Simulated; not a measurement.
## MnSb: parallel and opposed starts

Wanted: the moments of MnSb and the energy of each order that was tried.

Program: an electronic-structure code. Level of theory: PBEsol; plane-wave spin-polarised DFT, collinear, default PAW files, self-consistent single point. Results are calculated unless marked as measured.

Report form: the programs' logs are mostly left out.

The database entry behind the starting cell differs from later determinations by our own check (a about 0.5 % long), so it need not match the best structure at ambient conditions.

## Step 1: Set-up

It takes space group P6_3/mmc (No. 194, hexagonal). The conventional cell has a = 4.150 Å, b = 4.150 Å, c = 5.780 Å, α = 90.00°, β = 90.00°, γ = 120.00°. Nearest to Mn lie 6 Sb at 2.80 Å and 2 Mn at 2.89 Å. Nearest to Sb lie 6 Mn at 2.80 Å. Farther neighbours are not listed.

Structure file:

```cif
data_structure
_symmetry_space_group_name_H-M 'P 1'
_symmetry_Int_Tables_number 1
_cell_length_a 4.1500
_cell_length_b 4.1500
_cell_length_c 5.7800
_cell_angle_alpha 90.000
_cell_angle_beta 90.000
_cell_angle_gamma 120.000
_cell_volume 86.21
loop_
_atom_site_label
_atom_site_type_symbol
_atom_site_fract_x
_atom_site_fract_y
_atom_site_fract_z
_atom_site_occupancy
Mn1 Mn 0.00000 0.00000 0.00000 1
Mn2 Mn 0.00000 0.00000 0.50000 1
Sb3 Sb 0.33333 0.66667 0.25000 1
Sb4 Sb 0.66667 0.33333 0.75000 1
```

## Step 2: Run 1 (ferro ++)

The density is converged from the given moments; the state reached depends on that start.

All moments start parallel, the simplest order.

Input file input.yaml:

```yaml
crystal:
  lattice:
    - [4.15, 0.0, 0.0]
    - [-2.075, 3.5940054257, 0.0]
    - [0.0, 0.0, 5.78]
  atoms:
    - { symbol: Mn, position: [0.0, 0.0, 0.0], spin: 3.5 }
    - { symbol: Mn, position: [0.0, 0.0, 0.5], spin: 3.5 }
    - { symbol: Sb, position: [0.3333333333, 0.6666666667, 0.25] }
    - { symbol: Sb, position: [0.6666666667, 0.3333333333, 0.75] }
magnetization:
  spin_polarized: true
kpoints:
  mp_grid: { grid: [12, 12, 8] }
hamiltonian:
  xc: pbesol
scf:
  occupations: { method: fermi_dirac, width: 0.15 }
  lower_state_search: "off"
checkpoint:
  write: ground.run
  compress: false
  write_wavefunctions: false
  write_every: 100000
```

Run with:

```console
$ dft run input.yaml --threads 4 --pin off --max-ram 8192MiB --backend cpu --events-out ev --progress --plain --runs-dir out
```

Wall time 16 s (4 threads of Intel Xeon at 2.70GHz, shared host); peak memory 0.75 GiB.

Site moment by atom:

| atom | site moment (μB) |
| --- | --- |
| Mn1 | 3.39 |
| Mn2 | 3.39 |
| Sb3 | -0.12 |
| Sb4 | -0.12 |

The run ends ferromagnetic, with moments up to 3.39 μB.

## Step 3: Start 2: antiferro +−

Now an order with opposed moments, at the same cutoff and smearing.

input.yaml: that of step 2 with these lines changed.

```diff
@@ -7,3 +7,3 @@
     - { symbol: Mn, position: [0.0, 0.0, 0.0], spin: 3.5 }
-    - { symbol: Mn, position: [0.0, 0.0, 0.5], spin: 3.5 }
+    - { symbol: Mn, position: [0.0, 0.0, 0.5], spin: -3.5 }
     - { symbol: Sb, position: [0.3333333333, 0.6666666667, 0.25] }
```

Elapsed: 25 s, on 4 threads; peak memory 0.91 GiB.

Site moment by atom:

| atom | site moment (μB) |
| --- | --- |
| Mn1 | 3.32 |
| Mn2 | -3.32 |
| Sb3 | 0.00 |
| Sb4 | 0.00 |

The run ends antiferromagnetic, with moments up to 3.32 μB, 44.9 meV an atom above the first run in free energy.

## Step 4: Order 3, typed as antiferro q=(0,1/2,0) +−+−

Wavevectors q are in fractions of the reciprocal vectors of the first cell as typed.

This order needs a doubled cell of 8 atoms.

input.yaml, the sections that differ from step 3:

```yaml
crystal:
  lattice:
    - [4.15, 0.0, 0.0]
    - [-4.15, 7.1880108514, 0.0]
    - [0.0, 0.0, 5.78]
  atoms:
    - { symbol: Mn, position: [0.0, 0.0, 0.0], spin: 3.5 }
    - { symbol: Mn, position: [0.0, 0.5, 0.0], spin: -3.5 }
    - { symbol: Mn, position: [0.0, 0.0, 0.5], spin: 3.5 }
    - { symbol: Mn, position: [0.0, 0.5, 0.5], spin: -3.5 }
    - { symbol: Sb, position: [0.3333333333, 0.3333333334, 0.25] }
    - { symbol: Sb, position: [0.3333333333, 0.8333333333, 0.25] }
    - { symbol: Sb, position: [0.6666666667, 0.1666666666, 0.75] }
    - { symbol: Sb, position: [0.6666666667, 0.6666666666, 0.75] }
kpoints:
  mp_grid: { grid: [12, 6, 8] }
# magnetization, hamiltonian, scf, checkpoint: as in step 3
```

Elapsed: 82 s, on 4 threads; peak memory 2.3 GiB; 5.1 min of CPU time.

Site moment by atom:

| atom | site moment (μB) |
| --- | --- |
| Mn1 | 3.23 |
| Mn2 | -3.23 |
| Mn3 | 3.23 |
| Mn4 | -3.23 |
| Sb5 | 0.03 |
| Sb6 | -0.03 |
| Sb7 | -0.03 |
| Sb8 | 0.03 |

The run ends antiferromagnetic, with moments up to 3.23 μB, 40.1 meV an atom above the first run in free energy.

## Step 5: Order 4, typed as antiferro q=(0,1/2,0) +−−+

This order needs a doubled cell of 8 atoms.

input.yaml: that of step 4 with these lines changed.

```diff
@@ -8,4 +8,4 @@
     - { symbol: Mn, position: [0.0, 0.5, 0.0], spin: -3.5 }
-    - { symbol: Mn, position: [0.0, 0.0, 0.5], spin: 3.5 }
-    - { symbol: Mn, position: [0.0, 0.5, 0.5], spin: -3.5 }
+    - { symbol: Mn, position: [0.0, 0.0, 0.5], spin: -3.5 }
+    - { symbol: Mn, position: [0.0, 0.5, 0.5], spin: 3.5 }
     - { symbol: Sb, position: [0.3333333333, 0.3333333334, 0.25] }
```

Wall time 39 s (4 threads); peak memory 2.1 GiB.

The run ends antiferromagnetic, with moments up to 3.36 μB, 46.1 meV an atom above the first run in free energy.

## Step 6: Order 5, typed as antiferro q=(0,1/2,1/2) +−+−

This order needs a doubled cell of 8 atoms.

This run holds the same structure in another cell (c 5.780 → 7.116 Å, α 90.0 → 54.3°, β 90.0 → 107.0°).

input.yaml, the sections that differ from step 5:

```yaml
crystal:
  lattice:
    - [4.15, 0.0, 0.0]
    - [-4.15, 7.1880108514, 0.0]
    - [-2.075, 3.5940054257, 5.78]
  atoms:
    - { symbol: Mn, position: [0.0, 0.0, 0.0], spin: 3.5 }
    - { symbol: Mn, position: [0.0, 0.5, 0.0], spin: -3.5 }
    - { symbol: Mn, position: [0.0, 0.75, 0.5], spin: 3.5 }
    - { symbol: Mn, position: [0.0, 0.25, 0.5], spin: -3.5 }
    - { symbol: Sb, position: [0.3333333333, 0.2083333333, 0.25] }
    - { symbol: Sb, position: [0.3333333333, 0.7083333333, 0.25] }
    - { symbol: Sb, position: [0.6666666667, 0.7916666666, 0.75] }
    - { symbol: Sb, position: [0.6666666667, 0.2916666666, 0.75] }
kpoints:
  mp_grid: { grid: [14, 7, 14] }
# magnetization, hamiltonian, scf, checkpoint: as in step 5
```

The job ended after 90 s (4 threads; peak memory 3.2 GiB; 5.7 min of CPU time).

The run ends antiferromagnetic, with moments up to 3.28 μB, 49.1 meV an atom above the first run in free energy.

## Step 7: Order 6, typed as antiferro q=(0,0,1/2) +−+−

This order needs a doubled cell of 8 atoms.

This run holds the same structure in another cell (b 8.300 → 4.150 Å, c 7.116 → 11.560 Å, α 54.3 → 90.0°, β 107.0 → 90.0°).

input.yaml, the sections that differ from step 6:

```yaml
crystal:
  lattice:
    - [4.15, 0.0, 0.0]
    - [-2.075, 3.5940054257, 0.0]
    - [0.0, 0.0, 11.56]
  atoms:
    - { symbol: Mn, position: [0.0, 0.0, 0.0], spin: 3.5 }
    - { symbol: Mn, position: [0.0, 0.0, 0.5], spin: -3.5 }
    - { symbol: Mn, position: [0.0, 0.0, 0.25], spin: 3.5 }
    - { symbol: Mn, position: [0.0, 0.0, 0.75], spin: -3.5 }
    - { symbol: Sb, position: [0.3333333333, 0.6666666667, 0.125] }
    - { symbol: Sb, position: [0.3333333333, 0.6666666667, 0.625] }
    - { symbol: Sb, position: [0.6666666667, 0.3333333333, 0.375] }
    - { symbol: Sb, position: [0.6666666667, 0.3333333333, 0.875] }
kpoints:
  mp_grid: { grid: [12, 12, 4] }
# magnetization, hamiltonian, scf, checkpoint: as in step 6
```

It took 28 s on 4 threads; peak memory 1.2 GiB.

The run ends antiferromagnetic, with moments up to 3.32 μB, 18.9 meV an atom above the first run in free energy.

## Step 8: The states side by side

Lowest of the starts tried; no proof of the ground state. Ranking, by row:

| typed order | final state | order kept | energy over the lowest (meV an atom) | energy (meV a magnetic atom) | largest moment (μB) | net moment (μB a cell) | atoms |
| --- | --- | --- | --- | --- | --- | --- | --- |
| ferro ++ | ferromagnetic | yes | 0 | 0 | 3.387 | 6.631 | 4 |
| antiferro q=(0,0,1/2) +-+- | antiferromagnetic | yes | 18.93 | 37.86 | 3.325 | 0 | 8 |
| antiferro q=(0,1/2,0) +-+- | antiferromagnetic | yes | 40.12 | 80.25 | 3.227 | 0 | 8 |
| antiferro +- | antiferromagnetic | yes | 44.89 | 89.77 | 3.319 | 0 | 4 |
| antiferro q=(0,1/2,0) +--+ | antiferromagnetic | yes | 46.12 | 92.23 | 3.356 | 0 | 8 |
| antiferro q=(0,1/2,1/2) +-+- | antiferromagnetic | yes | 49.09 | 98.18 | 3.281 | 0 | 8 |

## Step 9: Against a Heisenberg model

Couplings from a run on the lowest state (constrained moments), the nearest shells, then any above a tenth of the largest J:

| pair | distance (Å) | mean J (meV) | range within the shell (meV) |
| --- | --- | --- | --- |
| Mn–Mn | 2.89 | 11.4 | 0 |
| Mn–Mn | 4.15 | 5.35 | 0 |
| Mn–Mn | 5.06 | 0.170 | 0 |
| Mn–Mn | 5.78 | -3.29 | 0 |
| Mn–Mn | 7.12 | 0.201 | 0 |
| Mn–Mn | 7.19 | -0.630 | 0 |
| Mn–Mn | 7.75 | 1.52 | 0 |
| Mn–Mn | 8.30 | 0.241 | 0 |

With E = −Σ J e·e over ordered pairs, summed pair by pair out to 11.35 Å, the orders cost (meV a magnetic atom):

| typed order | self-consistent | from the couplings |
| --- | --- | --- |
| ferro ++ | 0.0 | 0.0 |
| antiferro q=(0,0,1/2) +-+- | 37.9 | 53.3 |
| antiferro q=(0,1/2,0) +-+- | 80.2 | 78.3 |
| antiferro +- | 89.8 | 72.0 |
| antiferro q=(0,1/2,0) +--+ | 92.2 | 102.2 |
| antiferro q=(0,1/2,1/2) +-+- | 98.2 | 74.6 |

## Step 10: Summary of results

| Quantity | Value |
| --- | --- |
| lowest state found | ferromagnetic (typed ferro ++) |
| largest site moment in that state | 3.39 μB |
| net moment a cell in that state | 6.63 μB |
| next state | antiferromagnetic, 37.9 meV a magnetic atom higher |

What this shows: Of the runs that finished, the ferromagnetic state from the start «ferro ++» lies lowest, with moments up to 3.39 μB, 38 meV a magnetic atom below the next, an antiferromagnetic state. The moments on Mn change by no more than 5 % between the orders, so they keep their size. The couplings rank the orders otherwise than the self-consistent runs; why was not tested. These are free energies at a smearing of 0.15 eV; extrapolated to zero width the step to the next state is 45.0 meV a magnetic atom.

To bear in mind: The k meshes of the cells are not all equivalent, which blurs small differences. Only free energies at a smearing of 0.15 eV are compared; with states at the Fermi level the differences shift at zero width. Only 6 distinct collinear end states were compared; further patterns, canted and longer-period orders are not in the ranking. The cell is a database entry; whether it is the phase that this substance takes at low temperature was not checked, so the results belong to this structure alone. The program's own search for lower states was off in the run that this rests on.

[Logs and program files are shortened in this print: banners, set-up blocks, solver, clock and traceback lines can be left out without a mark of their own.]

[Logs are printed without paths, hosts, clocks, repeated set-up lines and the standing remarks that a program may print on its own settings, such as how far it seeks lower states.]

[Hosts, paths, dates, database ids (printed as entryN), source tags and the programs' standing remarks are cut or masked in the printed files.]

[Where a cell is said to come from a database of computed structures, the database is the Materials Project.]
